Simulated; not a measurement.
## AlAs: band edges, effective masses and transport

Aim: where do the bands of AlAs have their extrema, how heavy are electrons and holes, and what Seebeck coefficient follows?

Program: an electronic-structure code. Level of theory: DFT PBE, scalar-relativistic, plane waves, PAW. Results are calculated unless marked as measured.

**1. The structure**

The structure is cubic, space group F-43m (No. 216). The conventional cell has a = 5.661 Å, b = 5.661 Å, c = 5.661 Å, α = 90.00°, β = 90.00°, γ = 90.00°. Nearest to Al lie 4 As at 2.45 Å. Nearest to As lie 4 Al at 2.45 Å. Farther neighbours are not listed.

**2. A first look on a coarse mesh**

A cheap first run: it tells metal from semiconductor and sets the mesh and the occupations of what follows.

input.yaml reads:

```yaml
crystal:
  lattice:
    - [0.0, 2.8304, 2.8304]
    - [2.8304, 0.0, 2.8304]
    - [2.8304, 2.8304, 0.0]
  atoms:
    - { symbol: Al, position: [0.0, 0.0, 0.0] }
    - { symbol: As, position: [0.75, 0.75, 0.75] }
kpoints:
  mp_grid: { grid: [6, 6, 6] }
hamiltonian:
  xc: pbe
scf:
  occupations: { method: gaussian, width: 0.05 }
output:
  forces: true
  stress: true
  eigenvalues: true
```

Started as:

```sh
$ dft run input.yaml --threads 8 --pin off --max-ram 16384MiB --backend cpu --events-out ev --progress --plain --runs-dir out
```

Numbers of over 12 decimals in the logs are rounded to 6 here.

The program printed:

```text
Engine: dft, aarch64-unknown-linux-gnu
Pseudopotentials: kind: paw
Pseudopotential: Al, paw, valence charge 3, recommended cutoff 420 eV (normal), Al.paw
Pseudopotential: As, paw, valence charge 15, recommended cutoff 420 eV (normal), As.paw
Functional definition: PBE
  parameter kappa = 0.804
  parameter beta = 0.066725
  exchange = pbe_x(kappa = kappa, mu = beta*pi^2/3)
  correlation = pbe_c(beta = beta)
Crystal: 2 atoms, lattice volume = 45.350 Å³
Basis set: ecut = 420 eV, 893 PW (Γ), exchange–correlation on 54×54×54 points (8 copies of the dense FFT grid, shifted against one another)
Bands: 13, of which v1, the nominal top of the filled ones, is band 9 counted from 1 (8 counted from 0)
Symmetry: 24 space group operations
Space group: F-43m (ITA 216), of the structure as read, at distance tolerance 3.6e-5 Å
k-points: 16 of 216 (time reversal used)
Non-local potential: Al, projectors of the file, l = 0: 2, l = 1: 2, l = 2: 1
Non-local potential: As, projectors of the file, l = 0: 2, l = 1: 2, l = 2: 3, l = 3: 1
PAW form: soft (Blöchl's): semilocal exchange-correlation on the pseudo side does not see the compensation charge
PAW one-centre angular grid: Al, 110 points (default); XC on 64 Gauss nodes
PAW one-centre angular grid: As, 590 points (default); XC on 64 Gauss nodes
Initial density: superposition of atomic densities (neutral atoms: chi_scale 0, normalization atom), corrected by the library's trained network
Initial wavefunctions: pseudopotential atomic-orbital guess
Functional: x = pbe(κ = 0.804, μ = 0.219515), c = pbe(β = 0.066725)
SCF iter   1: F=—  HF=-5394.591813 eV  |F-HF|=—  |Δ(HF+E_count)|=         —  Δρ=1.41e-3  dr2=1.64e-3  ethr=1.77e-3  ⟨swp⟩=5.4  Hψ=1245  notcnv=0
preconditioner: auto → none  [insulator: Δε(μ)=1.420 eV  Ē_g=9.905 eV  σ=0.050 eV  W_gap=1.00  n_scr=14 (ndim 8)  ℏωp=15.6 eV  f_vac=0.006  D(μ)=0.00/eV (n_scr^D=0)  ε∞_Penn≈3.5]
SCF iter   2: F=—  HF=-5394.591176 eV  |F-HF|=—  |Δ(HF+E_count)|=   6.37e-4  Δρ=4.32e-4  dr2=7.97e-5  ethr=9.10e-6  ⟨swp⟩=1.9  Hψ=379  notcnv=0
SCF iter   3: F=—  HF=-5394.591174 eV  |F-HF|=—  |Δ(HF+E_count)|=   2.39e-6  Δρ=1.72e-4  dr2=8.47e-6  ethr=4.43e-7  ⟨swp⟩=2.1  Hψ=261  notcnv=0
SCF iter   4: F=—  HF=-5394.591183 eV  |F-HF|=—  |Δ(HF+E_count)|=   9.78e-6  Δρ=2.14e-5  dr2=1.99e-7  ethr=4.71e-8  ⟨swp⟩=3.0  Hψ=352  notcnv=0
iter 5 did not close the SCF: its close was put off for the readings that it lacked (scf_convergence_deferred on its scf_iter line)
SCF iter   5: F=-5394.591183 eV  HF=-5394.591183 eV  |F-HF|=2.17e-8  |Δ(HF+E_count)|=   1.43e-7  Δρ=9.43e-6  dr2=2.21e-8  ethr=1.10e-9  ⟨swp⟩=2.0  Hψ=352  notcnv=0
SCF iter   6: F=-5394.591183 eV  HF=-5394.591183 eV  |F-HF|=3.80e-10  |Δ(HF+E_count)|=   2.71e-8  Δρ=1.20e-6  dr2=4.97e-10  ethr=1.23e-10  ⟨swp⟩=2.0  Hψ=642  notcnv=0
SCF 1 converged in 6 iterations: F = -5394.591183 eV  dr2 = 4.97e-10
  greatest PAW one-centre occupation: 0.999 electrons in one spin orbital (limit 2), on the As atom at site 1 (counted from 0), in its partial waves of l = 2
SCF converged after 6 iterations
Free energy (F): -5394.591183 eV
Harris-Foulkes:  -5394.591183 eV  (|F-HF|=3.80e-10)
Internal energy: -5394.591183 eV  (E = F + TS)
E sigma→0 (E₀):  -5394.591183 eV
Fermi energy:    7.092996 eV
--- Per-component energies (eV) ---
  E_band       = -266.154085
  E_kinetic    = 126.864516
  E_local      = -2113.773711  (includes V_loc(G=0)·N_el)
  E_nonlocal   = -659.943135
  E_hartree    = 1130.806080
  E_xc         = -119.120757
  E_vxc        = -108.470703  (∫ρ·V_xc dr)
  E_paw        = -2303.088122  (= ΣΔE_a)
  E_vpaw       = 227.557480  (= ΣTr[D̂ρ^β])
  E_aug_tail   = 0.000006  (compensation charges beyond the density's cutoff)
  E_ewald      = -1456.336059
  E_smearing   = -0.000000  (= −TS)
  E_closure    = 0.000000  (closes the sum)
  Σ components = -5394.591183   (vs F -5394.591183, Δ=0.00e0)
--- Forces (eV/Å), atoms counted from 1 ---
  atom   1  Al    -0.00000000     0.00000000     0.00000000
  atom   2  As     0.00000000    -0.00000000    -0.00000000
  max |Σ_I F_I| component: 1.92e-16 eV/Å
--- Stress (GPa, compression-positive) ---
        2.602979      -0.000000      -0.000000
       -0.000000       2.602979       0.000000
       -0.000000       0.000000       2.602979
  P = ⅓ Tr σ = 2.6030 GPa (26.030 kbar)
--- Band table (eV; the first three rows and the last of 16) ---
  k-point 0: bands = [... 5 lower, -5.4914, 6.3722, 6.3722, 6.3722, 8.4253, 10.6720, 10.6720, 10.6720]
  k-point 1: bands = [... 5 lower, -5.2235, 4.2796, 6.1104, 6.1104, 9.2010, 11.1072, 11.1072, 11.5720]
  k-point 2: bands = [... 5 lower, -4.5460, 1.8879, 5.7115, 5.7115, 8.7459, 11.2432, 11.2432, 13.8753]
  k-point 15: bands = [... 5 lower, -3.5024, 1.1889, 3.4440, 3.6916, 9.5472, 10.4938, 13.5009, 14.2103]
```

The job ended after 0.29 s (8 threads of Arm Neoverse V2, shared host; peak memory 0.31 GiB).

Numbers from this step:

| Quantity | Value |
| --- | --- |
| free energy | -5394.5912 eV |
| pressure | 2.603 GPa |
| energy per atom | -2697.2956 eV |
| volume per atom | 22.67 Å³/atom |
| VBM k | 0, 0, 0 |
| CBM k | 0, -0.5, -0.5 |
| gap on the ground-state mesh | 1.442 eV |
| direct gap on the ground-state mesh | 2.053 eV |

The cell starts compressed (2.6 GPa), and the mesh shows a gap of 1.44 eV.

**3. Run at the given cell**

The cell keeps its given size, so that the results do not carry the functional's error in volume. Symmetry or small forces leave the ions in place.

input.yaml, the sections that differ from step 2:

```yaml
kpoints:
  mp_grid: { grid: [8, 8, 8] }
scf:
  occupations: { method: gaussian, width: 0.02 }
output:
  forces: true
  stress: true
  eigenvalues: true
  populations: true
  write_density: true
  write_potential: true
  elf: true
  volumetric_format: npy
# crystal, hamiltonian: as in step 2
```

The program printed:

```text
[...]
Crystal: 2 atoms, lattice volume = 45.350 Å³
Basis set: ecut = 420 eV, 893 PW (Γ), exchange–correlation on 54×54×54 points (8 copies of the dense FFT grid, shifted against one another)
Bands: 13, of which v1, the nominal top of the filled ones, is band 9 counted from 1 (8 counted from 0)
Symmetry: 24 space group operations
[...]
k-points: 29 of 512 (time reversal used)
[...]
SCF iter   1: F=—  HF=-5394.602280 eV  |F-HF|=—  |Δ(HF+E_count)|=         —  Δρ=1.65e-3  dr2=2.26e-3  ethr=1.77e-3  ⟨swp⟩=6.1  Hψ=2339  notcnv=0
[...]
SCF iter   6: F=-5394.601586 eV  HF=-5394.601586 eV  |F-HF|=6.69e-10  |Δ(HF+E_count)|=   6.85e-9  Δρ=1.11e-6  dr2=2.94e-10  ethr=2.23e-11  ⟨swp⟩=4.9  Hψ=1872  notcnv=0
SCF 1 converged in 6 iterations: F = -5394.601586 eV  dr2 = 2.94e-10
[...]
SCF converged after 6 iterations
Free energy (F): -5394.601586 eV
[...]
Internal energy: -5394.601586 eV  (E = F + TS)
E sigma→0 (E₀):  -5394.601586 eV
Fermi energy:    7.089464 eV
[...]
--- Stress (GPa, compression-positive) ---
        2.586561      -0.000000      -0.000000
        0.000000       2.586561       0.000000
       -0.000000       0.000000       2.586561
  P = ⅓ Tr σ = 2.5866 GPa (25.866 kbar)
--- Band table (eV; the first three rows and the last of 29) ---
  k-point 0: bands = [... 5 lower, -5.4965, 6.3671, 6.3671, 6.3671, 8.4211, 10.6706, 10.6706, 10.6706]
  k-point 1: bands = [... 5 lower, -5.3438, 4.9437, 6.2069, 6.2069, 9.1675, 10.9518, 10.9518, 11.0734]
  k-point 2: bands = [... 5 lower, -4.9203, 2.9885, 5.8906, 5.8906, 8.9908, 11.2919, 11.2919, 12.8236]
  k-point 28: bands = [... 5 lower, -3.5011, 1.2909, 3.1984, 3.5536, 10.6960, 12.0178, 12.0829, 12.4338]
--- Löwdin populations: 2 sites ---
  site symbol       q [e]
     0     Al      2.5999
     1     As     15.3485
  spilling = 0.002868 (of n_electrons = 18.000000)
```

Run time: 0.44 s. Hardware: 8 threads; peak memory 0.34 GiB.

Numbers from this step:

| Item | Value |
| --- | --- |
| free energy | -5394.6016 eV |
| pressure | 2.587 GPa |
| energy per atom | -2697.3008 eV |
| gap on the ground-state mesh | 1.445 eV |
| direct gap on the ground-state mesh | 2.054 eV |

Valence density in the ac plane of a cell with a along [110], b along [-110] and c along [001] of the cube at fractional y = 0.000, with atoms of Al and As within 0.2 Å of it. It is the smooth field of the valence electrons, not physical close to the nuclei.

Values in e/Å³, 8 rows by 16 columns, each cell a mean:
```
 0  0  0  0  0  0  0  0  0  0  0  0  0  0  0  0
 0  0  0  0  0  0  0  0  0  0  0  0  0  0  0  0
 0  0  0  0  0  0  0  0  0  0  0  0  0  0  0  0
 0  0  0  0  0  0  0  0  0  0  0  0  0  0  0  0
 0  0  0  1  1  0  0  0  0  0  0  1  1  0  0  0
 0  0  1 10 15  2  0  0  0  0  1 10 15  2  0  0
 0  0  1  6  9  1  0  0  0  0  1  6  9  1  0  0
 0  0  0  0  0  0  0  0  0  0  0  0  0  0  0  0
```
Columns run along a (8.0 Å), rows up along c (5.7 Å), edges of the conventional cell, whose origin can differ from the input's. Atoms in or near the plane, at fractional coordinates: Al at (0.50, 0.00), Al at (0.00, 0.00), As at (0.75, 0.25), As at (0.25, 0.25).

Electrostatic potential energy in the ac plane of a cell with a along [110], b along [-110] and c along [001] of the cube at fractional y = 0.000, with atoms of Al and As within 0.2 Å of it. With pseudopotentials it is smooth inside the atoms' cores, unlike the true potential.

Values in eV, 8 rows by 16 columns, each cell a mean:
```
-6 -7  5  9 10  7 -3 -8 -6 -7  5  9 10  7 -3 -8
 2  6  9 10 10  9  7  3  2  6  9 10 10  9  7  3
10 10 10 10 10 10 10 10 10 10 10 10 10 10 10 10
11 11 10 10  9 10 10 11 11 11 10 10  9 10 10 11
11 10  6 -1 -2  3  9 11 11 10  6 -1 -2  3  9 11
 9  7 -6  4  7 -7  5  9  9  7 -6  4  7 -7  5  9
-2  2 -4 -1  2 -6  2 -1 -2  2 -4 -1  2 -6  2 -1
-3 -9  3  3  2  4 -5 -6 -3 -9  3  3  2  4 -5 -6
```
Columns run along a (8.0 Å; values clipped at the 3rd and 97th percentile), rows up along c (5.7 Å), edges of the conventional cell, whose origin can differ from the input's. Atoms in or near the plane, at fractional coordinates: Al at (0.50, 0.00), Al at (0.00, 0.00), As at (0.75, 0.25), As at (0.25, 0.25).

ELF in the ac plane of a cell with a along [110], b along [-110] and c along [001] of the cube at fractional y = 0.000, with atoms of Al and As within 0.2 Å of it. It is the smooth field of the valence electrons, not physical close to the nuclei.

Values, 8 rows by 16 columns, each cell a mean:
```
0.12 0.20 0.33 0.26 0.24 0.31 0.27 0.12 0.12 0.20 0.33 0.26 0.24 0.31 0.27 0.12
0.34 0.25 0.11 0.03 0.03 0.08 0.20 0.32 0.34 0.25 0.11 0.03 0.03 0.08 0.20 0.32
0.11 0.08 0.04 0.03 0.04 0.03 0.06 0.10 0.11 0.08 0.04 0.03 0.04 0.03 0.06 0.10
0.02 0.04 0.14 0.30 0.34 0.19 0.06 0.02 0.02 0.04 0.14 0.30 0.34 0.19 0.06 0.02
0.04 0.22 0.50 0.63 0.63 0.57 0.32 0.07 0.04 0.22 0.50 0.63 0.63 0.57 0.32 0.07
0.22 0.55 0.62 0.35 0.29 0.56 0.61 0.32 0.22 0.55 0.62 0.35 0.29 0.56 0.61 0.32
0.43 0.83 0.77 0.46 0.38 0.68 0.85 0.59 0.43 0.83 0.77 0.46 0.38 0.68 0.85 0.59
0.13 0.57 0.81 0.69 0.66 0.78 0.74 0.19 0.13 0.57 0.81 0.69 0.66 0.78 0.74 0.19
```
Columns run along a (8.0 Å), rows up along c (5.7 Å), edges of the conventional cell, whose origin can differ from the input's. Atoms in or near the plane, at fractional coordinates: Al at (0.50, 0.00), Al at (0.00, 0.00), As at (0.75, 0.25), As at (0.25, 0.25).

**4. Bands over the whole zone**

A mesh of 16×16×16 points at fixed density shows where the extrema lie and feeds the interpolation.

input.yaml, the sections that differ from step 3:

```yaml
kpoints:
  mp_grid: { grid: [8, 8, 8] }
  band_path:
    path:
      - [[0.0, 0.0, 0.0], [-0.5, -0.5, 0.0], [-0.375, -0.375, 0.25]]
      - [[-0.375, 0.0, 0.375], [0.0, 0.0, 0.0], [0.0, 0.0, 0.5], [-0.5, -0.25, 0.25], [-0.5, -0.5, 0.0]]
    npoints: 8
scf:
  occupations: { method: gaussian, width: 0.01 }
  n_extra_bands: 8
output:
  eigenvalues: true
  boltztrap: { nscf_kmesh: [16, 16, 16] }
checkpoint:
  read: start.run
  write: ck
  compress: false
  write_wavefunctions: false
  write_every: 100000
# crystal, hamiltonian: as in step 3
```

The program printed:

```text
Warning: checkpoint.read: basis.xc_grid differs: saved 2, current 1 (points along each axis for each point of the dense box; where the key is left out runs that use forces, runs that use the stress, dielectric runs by a finite field, finite-displacement phonons, runs of phonons.displacement_patterns under a GGA or a meta-GGA, phonons by method: dfpt, dielectric runs by the response, runs on support functions, runs on [...]
[...]
Crystal: 2 atoms, lattice volume = 45.350 Å³
Basis set: ecut = 420 eV, 893 PW (Γ)
Bands: 17, of which v1, the nominal top of the filled ones, is band 9 counted from 1 (8 counted from 0)
Symmetry: 24 space group operations
[...]
k-points: 29 of 512 (time reversal used)
[...]
iter 1 solved again at ethr=2.10e-7 eV; its pass at ethr=3.10e-3 eV (dr2=3.78e-5 eV) is discarded
SCF iter   1: F=—  HF=-5394.601638 eV  |F-HF|=—  |Δ(HF+E_count)|=         —  Δρ=1.73e-6  dr2=6.16e-10  ethr=2.10e-7  ⟨swp⟩=2.9  Hψ=4004  notcnv=0
eigensolver tolerance schedule: the retry pair's looser diagonalisation over-reported the residual by 61445.93 of it (diagonalisation noise at an unbounded share of the residual, at the tolerance the schedule requests for it); recorded, not acted on — ethr = c·dr2/N_el stays at c = 1.0e-1
[...]
SCF iter   2: F=-5394.601638 eV  HF=-5394.601638 eV  |F-HF|=2.06e-10  |Δ(HF+E_count)|=   1.84e-8  Δρ=1.23e-6  dr2=3.70e-10  ethr=3.42e-12  ⟨swp⟩=3.9  Hψ=1366  notcnv=0
SCF 1 converged in 2 iterations: F = -5394.601638 eV  dr2 = 3.70e-10
[...]
NSCF: frozen V_eff on 50 k-points
[...]
SCF converged after 2 iterations
Free energy (F): -5394.601638 eV
[...]
Internal energy: -5394.601638 eV  (E = F + TS)
E sigma→0 (E₀):  -5394.601638 eV
Fermi energy:    7.089452 eV
[...]
--- Band table (eV; the first three rows and the last of 29) ---
  k-point 0: bands = [... 5 lower, -5.4965, 6.3671, 6.3671, 6.3671, 8.4212, 10.6706, 10.6706, 10.6706, ... 4 higher]
  k-point 1: bands = [... 5 lower, -5.3438, 4.9437, 6.2069, 6.2069, 9.1675, 10.9518, 10.9518, 11.0734, ... 4 higher]
  k-point 2: bands = [... 5 lower, -4.9203, 2.9885, 5.8905, 5.8905, 8.9908, 11.2919, 11.2919, 12.8236, ... 4 higher]
  k-point 28: bands = [... 5 lower, -3.5011, 1.2909, 3.1983, 3.5536, 10.6960, 12.0178, 12.0829, 12.4338, ... 4 higher]
```

The job ended after 1.2 s (8 threads; peak memory 0.34 GiB; 8.1 s of CPU time).

Electronic bands along the path, in eV, zero at the Fermi level of the run; v1 is the highest filled band, c1 the lowest empty one:

```tsv
point	v3	v2	v1	c1	c2	c3	c4
Γ	-0.72	-0.72	-0.72	1.33	3.58	3.58	3.58
halfway	-3.93	-2.06	-2.06	1.87	3.06	6.12	6.12
X	-6.14	-2.89	-2.89	0.72	1.58	9.61	9.61
halfway	-6.06	-3.43	-2.79	1.08	2.31	8.81	8.87
U	-5.88	-4.12	-2.52	1.52	4.26	7.46	7.61
jump to K	-5.88	-4.12	-2.52	1.52	4.26	7.46	7.61
halfway	-4.40	-2.71	-1.18	2.99	4.25	4.47	5.21
Γ	-0.72	-0.72	-0.72	1.33	3.58	3.58	3.58
halfway	-4.10	-1.20	-1.20	1.90	4.20	4.20	5.73
L	-6.28	-1.54	-1.54	1.43	3.97	3.97	7.04
halfway	-5.97	-3.40	-2.26	2.95	3.53	5.97	6.93
W	-5.80	-3.89	-3.54	3.61	4.93	4.99	5.34
halfway	-5.99	-3.41	-3.25	1.78	2.69	7.41	8.14
X	-6.14	-2.89	-2.89	0.72	1.58	9.61	9.61
```

The electronic bands as a text plot (rows in eV, shown from -6.3 to 3.6 only):

```
    3.4 |++  +                       +++             ++ ++ +
    3.0 |  ++ ++              +++++                   ++    +
    2.6 |  +++  ++      +   ++     ++                +       +
    2.1 |         +    +                 +++        +         +
    1.7 | +   ++   ++++    +         +  +   ++++  ++         + ++
    1.3 |+      ++      +++           ++        ++            +
    0.9 |         ++++++                                       ++
    0.5 |
    0.1 |
   -0.3 |
   -0.7 |**                        ********
   -1.1 | ***                   ***     *  ****
   -1.6 |    *                **   ***         ******
   -2.0 |  ** **            **   **      **       ** *
   -2.4 |       **        **       **               * *
   -2.8 |         ********      *                    * **       *
   -3.2 |    *        *       **           *          *  *   ***
   -3.6 |              **        **                    *  ****
   -4.0 |     **         *****              *           ****
   -4.4 |                       *
   -4.8 |       **                           **
   -5.3 |         *           **
   -5.7 |                  ***                 *       ******
   -6.1 |          ********                     *******      ****
         Γ           X  U|K            Γ         L        W     X
```

The path shows an indirect gap of 1.44 eV (valence top at Γ, conduction bottom at X). The least direct gap is 2.05 eV.

**5. Effective masses**

The curvature is taken from levels at small steps around each extremum, in 13 directions and at two step lengths.

input.yaml, the sections that differ from step 4:

```yaml
kpoints:
  mp_grid: { grid: [8, 8, 8] }
output:
  eigenvalues: true
  eigenstates:
    kpoints:
      - [0.0, -0.5, -0.5]
      - [0.0, -0.496396223, -0.496396223]
      - [0.003603777, -0.5, -0.496396223]
      - [0.003603777, -0.496396223, -0.5]
      - [0.002548255, -0.497451745, -0.494903489]
      - [-0.002548255, -0.497451745, -0.5]
      - [0.002548255, -0.494903489, -0.497451745]
      - [-0.002548255, -0.5, -0.497451745]
      [... 204 more points cut here ...]
# crystal, hamiltonian, scf, checkpoint: as in step 4
```

The program printed:

```text
[...]
Crystal: 2 atoms, lattice volume = 45.350 Å³
Basis set: ecut = 420 eV, 893 PW (Γ)
Bands: 17, of which v1, the nominal top of the filled ones, is band 9 counted from 1 (8 counted from 0)
Symmetry: 24 space group operations
[...]
k-points: 29 of 512 (time reversal used)
[...]
SCF iter   2: F=-5394.601638 eV  HF=-5394.601638 eV  |F-HF|=2.06e-10  |Δ(HF+E_count)|=   1.84e-8  Δρ=1.23e-6  dr2=3.70e-10  ethr=3.42e-12  ⟨swp⟩=3.9  Hψ=1366  notcnv=0
SCF 1 converged in 2 iterations: F = -5394.601638 eV  dr2 = 3.70e-10
[...]
SCF converged after 2 iterations
Free energy (F): -5394.601638 eV
[...]
Internal energy: -5394.601638 eV  (E = F + TS)
E sigma→0 (E₀):  -5394.601638 eV
Fermi energy:    7.089452 eV
[...]
--- Band table (eV; the first three rows and the last of 29) ---
  k-point 0: bands = [... 5 lower, -5.4965, 6.3671, 6.3671, 6.3671, 8.4212, 10.6706, 10.6706, 10.6706, ... 4 higher]
  k-point 1: bands = [... 5 lower, -5.3438, 4.9437, 6.2069, 6.2069, 9.1675, 10.9518, 10.9518, 11.0734, ... 4 higher]
  k-point 2: bands = [... 5 lower, -4.9203, 2.9885, 5.8905, 5.8905, 8.9908, 11.2919, 11.2919, 12.8236, ... 4 higher]
  k-point 28: bands = [... 5 lower, -3.5011, 1.2909, 3.1983, 3.5536, 10.6960, 12.0178, 12.0829, 12.4338, ... 4 higher]
```

Run time: 1.4 s. Hardware: 8 threads; peak memory 0.34 GiB.

Numbers from this step:

```
gap                             : 1.445 eV
least direct gap at the extrema : 2.054 eV
```

Principal masses from central differences at 0.008 and 0.03 1/Å; none where several bands meet, where no mass tensor could be fitted or where the gap at the point is too small for a parabola. Band extrema:

```tsv
band	point	k1	k2	k3	valleys in the zone	degeneracy	E - E_VBM (eV)	direct gap there (eV)	m1 (m_e)	m2 (m_e)	m3 (m_e)	DOS mass of one valley (m_e)	conductivity mass (m_e)	non-parabolicity (1/eV)
conduction	X	0	-0.5	-0.5	3	1	1.445	3.611	0.238	0.238	0.849	0.364	0.314	-
conduction	Γ	0	0	0	1	1	2.054	2.054	0.114	0.114	0.114	0.114	0.114	0.63
conduction	L	0	0	-0.5	4	1	2.149	2.97	0.144	0.144	1.66	0.325	0.207	-
valence	Γ	0	0	0	1	3	0	2.054	-	-	-	-	-	-
```

Cartesian directions of the cell. Directional masses, by row:

```tsv
band	point	branch from the edge	offset from the edge (eV)	m along 100 (m_e)	m along 010 (m_e)	m along 001 (m_e)	m along 110 (m_e)	m along 101 (m_e)	m along 011 (m_e)	m along 111 (m_e)
conduction	X	1	0	0.847	0.238	0.238	0.372	0.372	0.239	0.314
conduction	Γ	1	0	0.114	0.114	0.114	0.114	0.114	0.114	0.114
conduction	L	1	0	0.207	0.207	0.207	0.368	0.144	0.144	0.16
valence	Γ	1	0	0.481	0.481	0.481	5.13	5.13	5.13	1.22
valence	Γ	2	0	0.481	0.481	0.481	0.481	0.481	0.481	1.22
valence	Γ	3	0	0.12	0.12	0.12	0.0977	0.0977	0.0977	0.092
```

Band alignment, in eV, zero at the valence-band maximum:

```tsv
	energy (eV)
conduction X	1.45
conduction Γ	2.05
conduction L	2.15
valence Γ	0.00
valence Γ	0.00
valence Γ	0.00
```

The refined gap is 1.445 eV, within a few meV of the value on the ground-state mesh. The valence top is threefold here, which spin–orbit coupling would split.

(Part 1 of 2 ends here.)

[Launcher and loader lines and one remark on files are left out of these logs.]

[Logs are printed without paths, hosts, clocks, repeated set-up lines and the standing remarks that a program may print on its own settings, such as how far it seeks lower states.]

[Hosts, paths, dates, database ids (printed as entryN), source tags and the programs' standing remarks are cut or masked in the printed files.]
